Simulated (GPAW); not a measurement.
An input for GPAW 26.7.0 (AlP (F-43m)):

```python
import json
import numpy as np
from gpaw.mpi import world
from gpaw.response.g0w0 import G0W0

gw = G0W0('full.gpw',
    filename='gw',
    kpts=[0, 12],
    bands=(2, 6),
    ecut=105,
    nbands=100,
    integrate_gamma='WS',
    ppa=True,
    xc='rALDA',
    fxc_mode='GWG')
gw.calculate()
res = {mode: {k: v for k, v in r.items() if k != 'sigma_eskwn'}
       for mode, r in gw.all_results.items()}

if world.rank == 0:
    with open('result.json', 'w') as f:
        json.dump(res, f, default=lambda x: x.tolist())
```

```sh
mpirun -n 8 gpaw python run.py
```

The stored states that it reads are on a 6×6×6 mesh. It takes space group F-43m (No. 216, cubic). Conventional cell: a = 5.473 Å, b = 5.473 Å, c = 5.473 Å, α = 90.00°, β = 90.00°, γ = 90.00°. Al has 4 P at 2.37 Å nearest. P has 4 Al at 2.37 Å nearest. Farther neighbours are not listed.

How long will it take on 8 MPI ranks of AMD EPYC 9R45, shared host, and how much memory?

It took 32 s; on shared hardware allow 16 s to 64 s. Peak host memory was 3.5 GiB.

The screening grows as filled bands × empty bands × pairs of k points, times the square of the screening basis for the matrix.

[Paths, hosts, dates, memory and timing lines, banners, echoed tables and standing remarks are left out of the program output.]

[Logs are printed without paths, hosts, clocks, repeated set-up lines and the standing remarks that a program may print on its own settings, such as how far it seeks lower states.]

[Runs of the session that timed out or met a known fault of the program may be left out.]

[Hosts, paths, dates, database ids (printed as entryN), source tags and the programs' standing remarks are cut or masked in the printed files.]
